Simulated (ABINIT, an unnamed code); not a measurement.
# TaAgO3 (Pm-3m): Bethe-Salpeter spectra with ABINIT, part 2 of 2

Wanted: excitons and ε₂ of TaAgO3 (Pm-3m).

ABINIT 10.8.3.22 (patched build) and the unnamed code; PBEsol and many-body steps on it, plane waves. Known limits of the many-body steps: not at the basis limit; d shell near the gap, gap tends to lie low; no spin-orbit coupling; coarse k mesh; bindings not settled in the k mesh.

So far. Step 9 (Dielectric constant by perturbation theory): The field response gives a mean ε∞ of 6.75, which the model screening below takes as its input. Step 11 (Empty states on the mesh, 4×4×4 mesh, 42 bands): On this mesh the gap is 1.855 eV.

**12. Denser, shifted k mesh (4×4×4) (continued)**

Mean over the three Cartesian directions of q; broadening 0.15 eV; transition window only. Limits: finite bands, cutoff and mesh; d shell near the gap, gap tends to lie low; no spin-orbit coupling; coarse k mesh; exciton not shown settled in the k mesh. ε₂ against photon energy; read off at these points:

```
photon energy (eV)     BSE  no electron-hole interaction  Kohn-Sham, no shift
             0.000       0                             0                    0
             0.250  0.0178                        0.0108               0.0191
             0.500  0.0366                        0.0221               0.0394
             0.750  0.0575                        0.0343               0.0625
             1.000  0.0822                        0.0480               0.0909
             1.250   0.113                        0.0641                0.128
             1.500   0.154                        0.0837                0.183
             1.750   0.214                         0.109                0.277
             2.000   0.311                         0.144                0.486
             2.250   0.506                         0.196                 1.26
             2.500    1.08                         0.287                 2.54
             2.750    3.26                         0.488                 2.59
             3.000    3.48                          1.23                 3.67
             3.250    4.39                          2.55                 4.82
             3.500    6.68                          2.58                 5.46
             3.750    6.98                          3.64                 6.59
             3.800    7.11                          3.96                 6.61
             4.000    8.19                          4.82                 5.89
             4.050    8.24                          4.84                 5.66
             4.250    7.10                          5.43                 5.23
             4.500    6.09                          6.59                 5.54
             4.550    6.02                          6.62                 5.67
             4.750    6.01                          5.93                 6.30
             5.000    6.44                          5.24                 6.66
             5.250    6.69                          5.53                 6.47
             5.500    6.60                          6.28                 7.03
             5.700    6.81                          6.60                 6.01
             5.750    6.77                          6.66                 5.73
             6.000    5.16                          6.46                 4.54
             6.250    3.91                          7.04                 4.17
             6.500    3.72                          5.77                 3.75
             6.750    3.39                          4.55                 3.33
             7.000    3.02                          4.19                 3.14
             7.250    2.86                          3.76                 2.81
             7.500    2.80                          3.34                 2.44
             7.750    3.47                          3.15                 2.97
             8.000    6.53                          2.82                 4.26
             8.250    7.25                          2.44                 5.27
             8.500    5.96                          2.95                 5.36
             8.750    5.18                          4.21                 5.52
             9.000    4.37                          5.26                 5.74
```

**13. The runs together**

```
                                   run   mesh  transitions  broadening (eV)  direct gap (eV)  lowest state (eV)  binding (eV)  mesh cell's term (eV)  tallest peak (eV)  height
                              excitons  2×2×2          672             0.15            2.928              2.529         0.399                  0.437               2.55    32.0
            triplet (no exchange term)  2×2×2          352             0.15            2.928              2.493         0.436                  0.437                  -       -
                   beyond Tamm-Dancoff  2×2×2          352             0.15            2.928              2.530         0.398                  0.437               2.55    30.1
RPA with local fields (no direct term)  2×2×2          672             0.15            2.928                  -             -                      -               4.35    23.6
                       model screening  2×2×2          672             0.15            2.928                  -             -                  0.758               2.30    27.7
        denser, shifted k mesh (4×4×4)  4×4×4         5376             0.15            3.089                  -             -                  0.379               4.05    8.24
```

**14. What came out**

| Quantity | Value |
| --- | --- |
| excitons | lowest state 2.529 eV (not settled in the k mesh) |
| triplet (no exchange term) | lowest state 2.493 eV (not settled in the k mesh) |
| beyond Tamm-Dancoff | lowest state 2.530 eV (not settled in the k mesh) |
| RPA with local fields (no direct term) | tallest peak 4.3 eV |
| model screening | tallest peak 2.3 eV |
| denser, shifted k mesh (4×4×4) | tallest peak 4.0 eV |

On the 2×2×2 mesh the lowest exciton lies at 2.529 eV, 0.399 eV below the direct gap; one cell of the mesh carries a screened Coulomb term of 0.44 eV, so this binding is not shown settled. That state is dark or weak; the first strong one lies at 2.543 eV. Bindings below are those of the lowest state. The rigid shift leaves the direct gap −0.53 eV from the G0W0 value, so all exciton energies with it are off by about as much; bindings are little touched. Triplet (no exchange term), against «excitons (2×2×2)»: the lowest state moves by −0.036 eV (keys changed: bs_loband, nband, bs_exchange_term and bs_freq_mesh). Triplets are dark. Beyond Tamm-Dancoff, against «excitons (2×2×2)»: the lowest state stays within 0.01 eV (keys changed: bs_loband, nband, bs_coupling and bs_freq_mesh). RPA with local fields (no direct term), against «excitons (2×2×2)»: the tallest peak goes from 2.55 eV to 4.35 eV (keys changed: bs_coulomb_term, bs_algorithm, bs_haydock_niter and bs_haydock_tol). Model screening, against «excitons (2×2×2)»: the tallest peak goes from 2.55 eV to 2.30 eV (keys changed: bs_coulomb_term, bs_algorithm, irdscr, mdf_epsinf, irdden, bs_haydock_niter and bs_haydock_tol). Denser, shifted k mesh (4×4×4), against «model screening (2×2×2)»: the tallest peak goes from 2.30 eV to 4.05 eV (keys changed: ngkpt, shiftk, kptopt and ecuteps). For «beyond Tamm-Dancoff» the program prints the energy to 0.01 eV alone, so further digits and smaller shifts mean nothing. A rigid shift treats all transitions alike. In the G0W0 table the openings from the upper filled bands to the empty bands at the same k run from +0.75 to +2.25 eV (median +1.52), where the shift is +0.76 eV, so peaks stand off by such differences. Lines within a few meV of each other can be one level split by numerical noise, or distinct levels. Screening is static and electronic alone, and only transitions inside the band window count. The 2×2×2 mesh is coarse for this cell, which bears on the long-range parts of exchange and screening. A d shell, filled or nearly so, lies near the gap. One-shot GW converges very slowly in bands there, not always from below, and on a semilocal start the gap tends to come out low; starts rich in exact exchange can overshoot instead. The many-body steps are scalar-relativistic: spin-orbit coupling is not in them.

[Paths, hosts, dates, memory and timing lines, banners, echoed tables and standing remarks are left out of the program output.]

[Logs are printed without paths, hosts, clocks, repeated set-up lines and the standing remarks that a program may print on its own settings, such as how far it seeks lower states.]

[Runs of the session that timed out or met a known fault of the program may be left out.]

[Hosts, paths, dates, database ids (printed as entryN), source tags and the programs' standing remarks are cut or masked in the printed files.]

[G0W0 gaps are taken among the corrected bands and points alone; a level outside them can change the order at an edge.]

[Where the unnamed code stands beside ABINIT at settings called matched, ABINIT's density can come from a denser mesh and the files from another edition; pairs whose starting gaps differed by over 0.03 eV were left out, so agreement reads better than it is.]
